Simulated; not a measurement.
**SrAl2S4 (Cccm): V_S-Sb_Al, q = 0**

One charge state (0) of a complex in SrAl2S4 (Cccm), run in a cell of 56 host atoms with 1 site emptied and Sb put on another atom's site.

Calculated with an electronic-structure code; plane-wave PAW DFT, PBEsol; relaxation and single points of a defect supercell.

## Step 1: The structure

The cell holds 55 atoms: 8 Sr, 15 Al, 1 Sb and 31 S. Cell: a = 14.695 Å, b = 11.978 Å, c = 11.937 Å, α = 75.8°, β = 52.2°, γ = 52.0°. It derives from SrAl2S4 (space group Cccm). Nearest the centre at fractional (0.400, 0.519, 0.855): Sb14 at 1.12 Å, Al12 at 2.37 Å, S48 at 2.66 Å, S30 at 2.88 Å, S25 at 2.97 Å, Sr6 at 3.27 Å, S49 at 3.46 Å, S32 at 3.62 Å.

Screening for the image-charge correction: ε∞ = (5.15, 4.65, 4.64), ε0 = (9.32, 8.46, 7.92), computed on the host (DFPT, PBEsol).

The cell's shortest repeat is 11.8 Å.

The run is spin-polarised, with the moment locked to 2 μB.

## Step 2: Relaxation, PBEsol

The atoms start from small random displacements. Forces are taken at one point at (¼, ¼, ¼). The moment is locked at 2 μB to get this spin state; other moments, where tried, are runs of their own.

q0_M2.relax/input.yaml reads:

```yaml
crystal:
  lattice:
    - [0.0, 10.36681651, 10.41477529]
    - [5.9170856, 0.0, 10.41477529]
    - [5.9170856, 10.36681651, 0.0]
  atoms:
    - { symbol: Sr, position: [0.375, 0.875, 0.125] }
    - { symbol: Sr, position: [0.375, 0.875, 0.625] }
    - { symbol: Sr, position: [0.875, 0.375, 0.125] }
    - { symbol: Sr, position: [0.875, 0.375, 0.625] }
    - { symbol: Sr, position: [0.125, 0.625, 0.375] }
    - { symbol: Sr, position: [0.125, 0.625, 0.875] }
    - { symbol: Sr, position: [0.625, 0.125, 0.375] }
    - { symbol: Sr, position: [0.625, 0.125, 0.875] }
    - { symbol: Al, position: [0.11860937, 0.88139063, 0.11981371] }
    - { symbol: Al, position: [0.11860937, 0.88139063, 0.61981371] }
    - { symbol: Al, position: [0.61860937, 0.38139063, 0.11981371] }
    - { symbol: Al, position: [0.61860937, 0.38139063, 0.61981371] }
    - { symbol: Al, position: [0.38139063, 0.61860937, 0.38018629] }
    - { symbol: Sb, position: [0.38139063, 0.61860937, 0.88018629] }
    - { symbol: Al, position: [0.88139063, 0.11860937, 0.38018629] }
    - { symbol: Al, position: [0.88139063, 0.11860937, 0.88018629] }
    - { symbol: Al, position: [0.36981371, 0.13018629, 0.36860937] }
    - { symbol: Al, position: [0.36981371, 0.13018629, 0.86860937] }
    - { symbol: Al, position: [0.86981371, 0.63018629, 0.36860937] }
    - { symbol: Al, position: [0.86981371, 0.63018629, 0.86860937] }
    - { symbol: Al, position: [0.13018629, 0.36981371, 0.13139063] }
    - { symbol: Al, position: [0.13018629, 0.36981371, 0.63139063] }
    - { symbol: Al, position: [0.63018629, 0.86981371, 0.13139063] }
    - { symbol: Al, position: [0.63018629, 0.86981371, 0.63139063] }
    - { symbol: S, position: [0.32363617, 0.67636383, 0.09106716] }
    - { symbol: S, position: [0.32363617, 0.67636383, 0.59106716] }
    - { symbol: S, position: [0.82363617, 0.17636383, 0.09106716] }
    - { symbol: S, position: [0.82363617, 0.17636383, 0.59106716] }
    - { symbol: S, position: [0.17636383, 0.82363617, 0.40893284] }
    - { symbol: S, position: [0.17636383, 0.82363617, 0.90893284] }
    - { symbol: S, position: [0.67636383, 0.32363617, 0.40893284] }
    - { symbol: S, position: [0.67636383, 0.32363617, 0.90893284] }
    - { symbol: S, position: [0.34106716, 0.15893284, 0.07363617] }
    - { symbol: S, position: [0.34106716, 0.15893284, 0.57363617] }
    - { symbol: S, position: [0.84106716, 0.65893284, 0.07363617] }
    - { symbol: S, position: [0.84106716, 0.65893284, 0.57363617] }
    - { symbol: S, position: [0.15893284, 0.34106716, 0.42636383] }
    - { symbol: S, position: [0.15893284, 0.34106716, 0.92636383] }
    - { symbol: S, position: [0.65893284, 0.84106716, 0.42636383] }
    - { symbol: S, position: [0.65893284, 0.84106716, 0.92636383] }
    - { symbol: S, position: [0.41743095, 0.91743095, 0.33256905] }
    - { symbol: S, position: [0.41743095, 0.91743095, 0.83256905] }
    - { symbol: S, position: [0.91743095, 0.41743095, 0.33256905] }
    - { symbol: S, position: [0.91743095, 0.41743095, 0.83256905] }
    - { symbol: S, position: [0.08256905, 0.08256905, 0.16743095] }
    - { symbol: S, position: [0.08256905, 0.08256905, 0.66743095] }
    - { symbol: S, position: [0.58256905, 0.58256905, 0.16743095] }
    - { symbol: S, position: [0.58256905, 0.58256905, 0.66743095] }
    - { symbol: S, position: [0.08256905, 0.58256905, 0.16743095] }
    - { symbol: S, position: [0.08256905, 0.58256905, 0.66743095] }
    - { symbol: S, position: [0.58256905, 0.08256905, 0.16743095] }
    - { symbol: S, position: [0.58256905, 0.08256905, 0.66743095] }
    - { symbol: S, position: [0.41743095, 0.41743095, 0.33256905] }
    - { symbol: S, position: [0.91743095, 0.91743095, 0.33256905] }
    - { symbol: S, position: [0.91743095, 0.91743095, 0.83256905] }
  host:
    repeats: [1, 1, 1]
    atoms:
      - { symbol: Sr, position: [0.375, 0.875, 0.125] }
      - { symbol: Sr, position: [0.375, 0.875, 0.625] }
      # ... 54 more atoms of the perfect host
basis:
  ecutwfc: 420
  xc_grid: 2
hamiltonian:
  xc: pbesol
kpoints:
  mp_grid: { grid: [1, 1, 1], shift: [0.25, 0.25, 0.25] }
magnetization:
  spin_polarized: true
  initial_magnetization: 2
  spin_locking: { lock_magnetization: hard }
scf:
  occupations: { method: fixed }
  max_iter: 80
output:
  forces: true
  charged_corrections:
    epsilon: [5.15, 4.65, 4.64]
    static_epsilon: [9.32, 8.46, 7.92]
    defect_position: [0.40014, 0.519295, 0.855177]
relax:
  f_tol: 0.03
  max_steps: 80
  random_displacement: { seed: 7952 }
checkpoint:
  write: "../q0_M2.relax.run"
  compress: false
  write_wavefunctions: true
  write_every: 100000
```

Launch:

```
> dft run input.yaml --threads 4 --pin off --max-ram 6594MiB --backend cpu --events-out ev --progress --plain --runs-dir out
```

Numbers of over 12 decimals in the logs are rounded to 6 here.

The log of the run:

```text
[... repeated set-up lines and file paths are left out, and long positions are rounded to six places ...]
Engine: dft, aarch64-unknown-linux-gnu
Pseudopotentials: kind: paw
Pseudopotential: Sr, paw, valence charge 10, recommended cutoff 420 eV (normal), Sr.paw
Pseudopotential: Al, paw, valence charge 3, recommended cutoff 420 eV (normal), Al.paw
Pseudopotential: Sb, paw, valence charge 15, recommended cutoff 420 eV (normal), Sb.paw
Pseudopotential: S, paw, valence charge 6, recommended cutoff 420 eV (normal), S.paw
Functional definition: PBEsol
  exchange = pbesol_x
  correlation = pbesol_c
Crystal: 55 atoms, lattice volume = 1277.713 Å³
Basis set: ecut = 420 eV, 24919 PW (Γ), exchange–correlation on 200×162×160 points (8 copies of the dense FFT grid, shifted against one another)
Bands: 219, of which v1, the nominal top of the filled ones, is band 163 counted from 1 (162 counted from 0)
Symmetry: 1 space group operations
k-points: 1
Non-local potential: Sr, projectors of the file, l = 0: 3, l = 1: 2, l = 2: 2
Non-local potential: Al, projectors of the file, l = 0: 2, l = 1: 2, l = 2: 1
Non-local potential: Sb, projectors of the file, l = 0: 2, l = 1: 2, l = 2: 2, l = 3: 2
Non-local potential: S, projectors of the file, l = 0: 2, l = 1: 2, l = 2: 2
PAW form: soft (Blöchl's): semilocal exchange-correlation on the pseudo side does not see the compensation charge
PAW frozen core: Sr, regenerated for the run's functional, and the local potential with it (the file was generated under x = pbe(κ = 0.804, μ = 0.219515), c = pbe(β = 0.066725))
PAW frozen core: Al, regenerated for the run's functional, and the local potential with it (the file was generated under x = pbe(κ = 0.804, μ = 0.219515), c = pbe(β = 0.066725))
PAW frozen core: Sb, regenerated for the run's functional, and the local potential with it (the file was generated under x = pbe(κ = 0.804, μ = 0.219515), c = pbe(β = 0.066725))
PAW frozen core: S, regenerated for the run's functional, and the local potential with it (the file was generated under x = pbe(κ = 0.804, μ = 0.219515), c = pbe(β = 0.066725))
PAW one-centre angular grid: Sr, 110 points (default); XC on 64 Gauss nodes
PAW one-centre angular grid: Al, 110 points (default); XC on 64 Gauss nodes
PAW one-centre angular grid: Sb, 590 points (default); XC on 64 Gauss nodes
PAW one-centre angular grid: S, 110 points (default); XC on 64 Gauss nodes
Initial density: superposition of atomic densities (chi_scale 0.1, normalization cell, long waves kept (reshape's long-wave potential 0.08 eV rms))
Starting moments: Σ|m| = 2 μB on 55 of 55 sites
Initial wavefunctions: pseudopotential atomic-orbital guess
Functional: x = pbesol(κ = 0.804, μ = 0.123457), c = pbesol(β = 0.046)
SCF iter   1: F=—  HF=-69730.408334 eV  |F-HF|=—  |Δ(HF+E_count)|=         —  Δρ=1.89e-2 (↑1.82e-2 ↓1.89e-2)  dr2=3.15e1  dr2_m=5.32e-2  M=2.000 μB ∫|m|=2.005 μB  β_m=0.30  ethr=3.10e-3  ⟨swp⟩=9.0  Hψ=1576  notcnv=0  defer=106
preconditioner: auto → Resta (q_TF=auto, 2.173 Å⁻¹)  ε∞=3.9  [insulator: Δε(μ)=0.102 eV  Ē_g=9.605 eV  n_scr=192 (ndim 8)  ℏωp=16.5 eV  f_vac=0.000  ε∞_Penn≈3.9]
spin=Collinear: Resta preconditioning applied to the charge; magnetization (m = ρ↑ − ρ↓) channel mixes plain (no charge-response kernel on spin).
SCF iter   2: F=—  HF=-69724.536512 eV  |F-HF|=—  |Δ(HF+E_count)|=    5.87e0  Δρ=1.34e-2 (↑1.28e-2 ↓1.34e-2)  dr2=1.53e1  dr2_m=4.22e-2  M=2.000 μB ∫|m|=2.007 μB  β_m=0.64  ethr=3.10e-3  ⟨swp⟩=5.0  Hψ=778  notcnv=0  defer=108
SCF iter   3: F=—  HF=-69719.078683 eV  |F-HF|=—  |Δ(HF+E_count)|=    5.46e0  Δρ=2.60e-3 (↑2.60e-3 ↓2.50e-3)  dr2=5.14e-1  dr2_m=2.35e-3  M=2.000 μB ∫|m|=2.050 μB  β_m=0.71  ethr=3.10e-3  ⟨swp⟩=5.0  Hψ=691  notcnv=0  defer=106
SCF iter   4: F=—  HF=-69719.068693 eV  |F-HF|=—  |Δ(HF+E_count)|=   9.99e-3  Δρ=1.02e-3 (↑1.02e-3 ↓9.47e-4)  dr2=6.31e-2  dr2_m=5.52e-4  M=2.000 μB ∫|m|=2.060 μB  β_m=0.83  ethr=1.58e-4  ⟨swp⟩=5.0  Hψ=663  notcnv=0  defer=108
SCF iter   5: F=—  HF=-69719.095068 eV  |F-HF|=—  |Δ(HF+E_count)|=   2.64e-2  Δρ=2.48e-4 (↑2.48e-4 ↓2.36e-4)  dr2=7.63e-3  dr2_m=1.70e-5  M=2.000 μB ∫|m|=2.058 μB  β_m=0.90  ethr=1.94e-5  ⟨swp⟩=5.0  Hψ=649  notcnv=0  defer=108
SCF iter   6: F=—  HF=-69719.103503 eV  |F-HF|=—  |Δ(HF+E_count)|=   8.43e-3  Δρ=1.20e-4 (↑1.20e-4 ↓1.08e-4)  dr2=1.95e-3  dr2_m=4.73e-6  M=2.000 μB ∫|m|=2.059 μB  β_m=0.95  ethr=2.34e-6  ⟨swp⟩=3.5  Hψ=637  notcnv=0  defer=108
SCF iter   7: F=—  HF=-69719.106063 eV  |F-HF|=—  |Δ(HF+E_count)|=   2.56e-3  Δρ=5.02e-5 (↑5.02e-5 ↓4.85e-5)  dr2=3.61e-4  dr2_m=6.17e-7  M=2.000 μB ∫|m|=2.059 μB  β_m=0.94  ethr=5.97e-7  ⟨swp⟩=3.5  Hψ=622  notcnv=0  defer=108
SCF iter   8: F=—  HF=-69719.106472 eV  |F-HF|=—  |Δ(HF+E_count)|=   4.10e-4  Δρ=1.73e-5 (↑1.73e-5 ↓1.52e-5)  dr2=2.97e-5  dr2_m=1.57e-7  M=2.000 μB ∫|m|=2.059 μB  β_m=0.97  ethr=1.11e-7  ⟨swp⟩=2.5  Hψ=650  notcnv=0  defer=108
SCF iter   9: F=-69719.106521 eV  HF=-69719.106521 eV  |F-HF|=5.59e-7  |Δ(HF+E_count)|=   4.85e-5  Δρ=5.91e-6 (↑5.91e-6 ↓5.80e-6)  dr2=3.60e-6  dr2_m=1.12e-8  M=2.000 μB ∫|m|=2.059 μB  ethr=6.90e-9  ⟨swp⟩=5.0  Hψ=1291  notcnv=0
SCF 1 converged in 9 iterations: F = -69719.106521 eV  dr2 = 3.60e-6
  greatest PAW one-centre occupation: 0.998 electrons in one spin orbital (limit 2), on the Sb atom at site 13 (counted from 0), in its partial waves of l = 2
relax step   1: F+E_penalty+E_count = -69719.10652137 eV  Δ(F+E_penalty+E_count) = +0.000e0 eV  max|allowed force component| = 3.090e0 eV/Å  Δτ_max = 0.0000 Å  (9 SCF iters, dr2 threshold 2.25e-5 eV, accepted)
[... the SCF cycles and remarks between the steps are left out from here to the last step ...]
relax step   2: F+E_penalty+E_count = -69721.22740223 eV  Δ(F+E_penalty+E_count) = -2.121e0 eV  max|allowed force component| = 1.723e0 eV/Å  Δτ_max = 0.1948 Å  (7 SCF iters, dr2 threshold 1.00e-4 eV, accepted)
relax step   3: F+E_penalty+E_count = -69721.84698229 eV  Δ(F+E_penalty+E_count) = -6.196e-1 eV  max|allowed force component| = 9.088e-1 eV/Å  Δτ_max = 0.1949 Å  (6 SCF iters, dr2 threshold 1.00e-4 eV, accepted)
relax step   4: F+E_penalty+E_count = -69722.13447427 eV  Δ(F+E_penalty+E_count) = -2.875e-1 eV  max|allowed force component| = 5.426e-1 eV/Å  Δτ_max = 0.1947 Å  (6 SCF iters, dr2 threshold 1.00e-4 eV, accepted)
relax step   5: F+E_penalty+E_count = -69722.29086645 eV  Δ(F+E_penalty+E_count) = -1.564e-1 eV  max|allowed force component| = 2.657e-1 eV/Å  Δτ_max = 0.2000 Å  (5 SCF iters, dr2 threshold 8.20e-5 eV, accepted)
relax step   6: F+E_penalty+E_count = -69722.37053297 eV  Δ(F+E_penalty+E_count) = -7.967e-2 eV  max|allowed force component| = 1.897e-1 eV/Å  Δτ_max = 0.1945 Å  (6 SCF iters, dr2 threshold 1.69e-5 eV, accepted)
relax step   7: F+E_penalty+E_count = -69722.38266084 eV  Δ(F+E_penalty+E_count) = -1.213e-2 eV  max|allowed force component| = 2.470e-1 eV/Å  Δτ_max = 0.1466 Å  (7 SCF iters, dr2 threshold 8.63e-6 eV, accepted)
relax step   8: F+E_penalty+E_count = -69722.39985565 eV  Δ(F+E_penalty+E_count) = -1.719e-2 eV  max|allowed force component| = 9.811e-2 eV/Å  Δτ_max = 0.0956 Å  (6 SCF iters, dr2 threshold 3.11e-5 eV, accepted)
relax step   9: F+E_penalty+E_count = -69722.40626623 eV  Δ(F+E_penalty+E_count) = -6.411e-3 eV  max|allowed force component| = 3.440e-2 eV/Å  Δτ_max = 0.0311 Å  (6 SCF iters, dr2 threshold 1.52e-6 eV, accepted)
SCF iter   1: F=—  HF=-69722.406826 eV  |F-HF|=—  |Δ(HF+E_count)|=         —  Δρ=1.57e-4 (↑1.50e-4 ↓1.57e-4)  dr2=1.36e-3  dr2_m=2.01e-5  M=2.000 μB ∫|m|=2.068 μB  β_m=0.30  ethr=4.54e-6  ⟨swp⟩=6.0  Hψ=818  notcnv=0  defer=108
SCF iter   2: F=—  HF=-69722.406701 eV  |F-HF|=—  |Δ(HF+E_count)|=   1.25e-4  Δρ=1.12e-4 (↑1.07e-4 ↓1.12e-4)  dr2=6.39e-4  dr2_m=1.09e-5  M=2.000 μB ∫|m|=2.068 μB  β_m=0.63  ethr=4.18e-7  ⟨swp⟩=2.0  Hψ=735  notcnv=0  defer=108
SCF iter   3: F=—  HF=-69722.406566 eV  |F-HF|=—  |Δ(HF+E_count)|=   1.36e-4  Δρ=2.07e-5 (↑2.07e-5 ↓2.03e-5)  dr2=1.87e-5  dr2_m=2.36e-7  M=2.000 μB ∫|m|=2.068 μB  β_m=0.66  ethr=1.96e-7  ⟨swp⟩=2.0  Hψ=642  notcnv=0  defer=107
SCF iter   4: F=—  HF=-69722.407618 eV  |F-HF|=—  |Δ(HF+E_count)|=   1.05e-3  Δρ=6.90e-6 (↑6.90e-6 ↓6.88e-6)  dr2=2.40e-6  dr2_m=3.45e-8  M=2.000 μB ∫|m|=2.068 μB  β_m=0.78  ethr=5.73e-9  ⟨swp⟩=2.0  Hψ=642  notcnv=0  defer=96
SCF iter   5: F=—  HF=-69722.407620 eV  |F-HF|=—  |Δ(HF+E_count)|=   1.07e-6  Δρ=1.87e-6 (↑1.83e-6 ↓1.87e-6)  dr2=3.50e-7  dr2_m=9.61e-10  M=2.000 μB ∫|m|=2.068 μB  β_m=0.79  ethr=7.35e-10  ⟨swp⟩=2.0  Hψ=659  notcnv=0  defer=96
iter 6 did not close the SCF: its close was put off for a magnetic moment that had not settled (scf_convergence_deferred on its scf_iter line)
SCF iter   6: F=-69722.407620 eV  HF=-69722.407620 eV  |F-HF|=7.51e-8  |Δ(HF+E_count)|=   1.19e-7  Δρ=7.82e-7 (↑7.53e-7 ↓7.82e-7)  dr2=6.08e-8  dr2_m=4.20e-10  M=2.000 μB ∫|m|=2.068 μB  β_m=0.89  ethr=3.07e-11  ⟨swp⟩=4.5  Hψ=1289  notcnv=0
SCF iter   7: F=-69722.407620 eV  HF=-69722.407620 eV  |F-HF|=1.35e-8  |Δ(HF+E_count)|=   8.77e-8  Δρ=2.94e-7 (↑2.84e-7 ↓2.94e-7)  dr2=9.20e-9  dr2_m=2.18e-11  M=2.000 μB ∫|m|=2.068 μB  ethr=1.87e-11  ⟨swp⟩=2.0  Hψ=1244  notcnv=0
SCF 10 converged in 7 iterations: F = -69722.407620 eV  dr2 = 9.20e-9
relax step  10: F+E_penalty+E_count = -69722.40761974 eV  Δ(F+E_penalty+E_count) = -1.354e-3 eV  max|allowed force component| = 1.025e-2 eV/Å  Δτ_max = 0.0104 Å  (7 SCF iters, accepted)
NSCF: frozen V_eff on 1 k-points
the band table was solved once a step of the walk had ended and its energy, with any forces and stress, was formed, with the checks that follow a solve (2414 applications of the Hamiltonian). They found nothing against the state; [...]
SCF converged after 7 iterations
Stability checked in part: among states of this total moment the steps that led to this state did not find it unstable. No probe was made; neither looks for a lower state of another moment (fixed_total_moment; see scf.lower_state_search)
Magnetization: 2.0000 μB (164.0000 up, 162.0000 down)
Absolute magnetization: 2.0719 μB (∫|ρ↑−ρ↓|, with the PAW one-centre terms)
Spin contamination: 0.0040 ħ² per cell (⟨S²⟩ above its minimum at these occupations)
Per-site moments (μB) at R_I (Å): [(0.00736061, 1.258050), (0.0029196, 1.234972), (0.00247168, 1.261792), [... 52 left out ...]
Free energy (F): -69722.407620 eV
Harris-Foulkes:  -69722.407620 eV  (|F-HF|=1.35e-8)
Internal energy: -69722.407620 eV  (E = F + TS)
E sigma→0 (E₀):  -69722.407620 eV
Fermi energy:    6.211707 (↑ 6.211707, ↓ 4.547793) eV
--- Per-component energies (eV) ---
  E_band       = -1198.579703
  E_kinetic    = 5857.081391
  E_local      = -12356.699985  (includes V_loc(G=0)·N_el)
  E_nonlocal   = 3028.493704
  E_hartree    = 3934.784858
  E_xc         = -5100.968858
  E_vxc        = -4559.802361  (∫ρ·V_xc dr)
  E_paw        = -50587.860064  (= ΣΔE_a)
  E_vpaw       = -1037.222379  (= ΣTr[D̂ρ^β])
  E_aug_tail   = -0.000001  (compensation charges beyond the density's cutoff)
  E_ewald      = -14500.852815
  E_core_change = 3.614150  (= ΣΔE_core)
  E_smearing   = -0.000000  (= −TS)
  E_closure    = 0.000000  (closes the sum)
  Σ components = -69722.407620   (vs F -69722.407620, Δ=0.00e0)
--- Forces (eV/Å), atoms counted from 1 ---
  atom   1  Sr    -0.00160362     0.00204231     0.00136476
  atom   2  Sr    -0.00163665    -0.00064024     0.00332942
  [... 3 atoms left out ...]
  atom   6  Sr    -0.00285091    -0.00116316    -0.00129255
  [... 1 atom left out ...]
  atom   8  Sr     0.00035882    -0.00165732     0.00061829
  [... 3 atoms left out ...]
  atom  12  Al     0.00037484     0.00041063    -0.00324503
  [... 1 atom left out ...]
  atom  14  Sb    -0.01025132     0.00405163    -0.00773065
  [... 10 atoms left out ...]
  atom  25  S      0.00186016     0.00287457     0.00131309
  atom  26  S     -0.00475968    -0.00464629     0.00071461
  [... 3 atoms left out ...]
  atom  30  S      0.00508629    -0.00281057     0.00309457
  [... 1 atom left out ...]
  atom  32  S      0.00357776    -0.00096358    -0.00113741
  [... 15 atoms left out ...]
  atom  48  S     -0.00102998     0.00141206     0.00278302
  atom  49  S     -0.00094032     0.00069817     0.00314346
  [... 6 atoms left out ...]
  max |Σ_I F_I| component: 3.23e-5 eV/Å
--- Band table (eV) ---
  k-point 0 ↑: bands = ["-29.1813", "-29.0757", "-29.0524", "-29.0339", [... 211 left out ...] "10.6441", "10.6857", "10.7787", "10.8308"]
  k-point 0 ↓: bands = ["-29.1728", "-29.0740", "-29.0510", "-29.0337", [... 211 left out ...] "10.6755", "10.7146", "10.8123", "10.8560"]
--- Relaxed structure (10 steps of the walk, 10 accepted, 0 SCFs on fresh bases) ---
  F+E_penalty+E_count = -69722.40761974 eV   max|allowed force component| = 1.025e-2 eV/Å
  atoms:
    - { symbol: Sr, position: [0.373743, 0.876521, 0.124341] }
    - { symbol: Sr, position: [0.368475, 0.873538, 0.637231] }
    [... 3 atoms left out ...]
    - { symbol: Sr, position: [0.109471, 0.645044, 0.882077] }
    [... 1 atom left out ...]
    - { symbol: Sr, position: [0.632828, 0.121361, 0.871658] }
    [... 3 atoms left out ...]
    - { symbol: Al, position: [0.633291, 0.373837, 0.606177] }
    [... 1 atom left out ...]
    - { symbol: Sb, position: [0.390215, 0.532931, 0.890941] }
    [... 10 atoms left out ...]
    - { symbol: S, position: [0.316262, 0.683766, 0.095815] }
    - { symbol: S, position: [0.323930, 0.674273, 0.591288] }
    [... 3 atoms left out ...]
    - { symbol: S, position: [0.155226, 0.842004, 0.911532] }
    [... 1 atom left out ...]
    - { symbol: S, position: [0.682399, 0.319244, 0.906781] }
    [... 15 atoms left out ...]
    - { symbol: S, position: [0.571281, 0.576487, 0.687982] }
    - { symbol: S, position: [0.085970, 0.582403, 0.165097] }
    [... 6 atoms left out ...]
```

Wall time 3.5 min (4 threads of Arm Neoverse V2, shared host); peak memory 3.2 GiB; 14 min of CPU time.

The steps of the relaxation:

```
step  energy less that of the first step (eV)  largest force component (eV/Å)
   1                                   0.0000                          3.0900
   2                                  -2.1209                          1.7226
   3                                  -2.7405                          0.9088
   4                                  -3.0280                          0.5426
   5                                  -3.1843                          0.2657
   6                                  -3.2640                          0.1897
   7                                  -3.2761                          0.2470
   8                                  -3.2933                          0.0981
   9                                  -3.2997                          0.0344
  10                                  -3.3011                          0.0103
```

The atoms that moved most (Å, from the sites as typed, ahead of the random displacement, the mean shift of all atoms taken out):

```
atom      dx      dy      dz  length
Sb14  -0.446   0.204  -0.800   0.938
 S30   0.121  -0.191  -0.028   0.228
 S48   0.083   0.097  -0.180   0.221
 Sr6   0.158  -0.086   0.048   0.186
Al12  -0.128   0.012   0.075   0.149
 Sr2   0.061   0.060  -0.083   0.119
 Al9  -0.059  -0.083   0.009   0.102
 S38   0.033   0.003   0.082   0.088
```

The largest force component ends at 0.0103 eV/Å, within the tolerance of 0.03 eV/Å. The energy fell by 3.30 eV, counted from the randomly displaced start.

Neighbours of the ideal centre at the end:

```
atom  distance (Å)
Sb14         0.398
 S48         2.466
Al12         2.512
 S25         3.015
 S30         3.084
 Sr6         3.353
 S49         3.422
 S32         3.672
 S26         3.677
```

[end of part 1 of 2]

[Logs are printed without paths, hosts, clocks, repeated set-up lines and the standing remarks that a program may print on its own settings, such as how far it seeks lower states.]

[Hosts, paths, dates, database ids (printed as entryN), source tags and the programs' standing remarks are cut or masked in the printed files.]

[A defect's name tells the site on which it was built; relaxed atoms can leave that site.]

[For some hosts the program warned that the k-mesh of the response run may be too coarse for force constants and the static dielectric constant; such warnings are not shown here.]
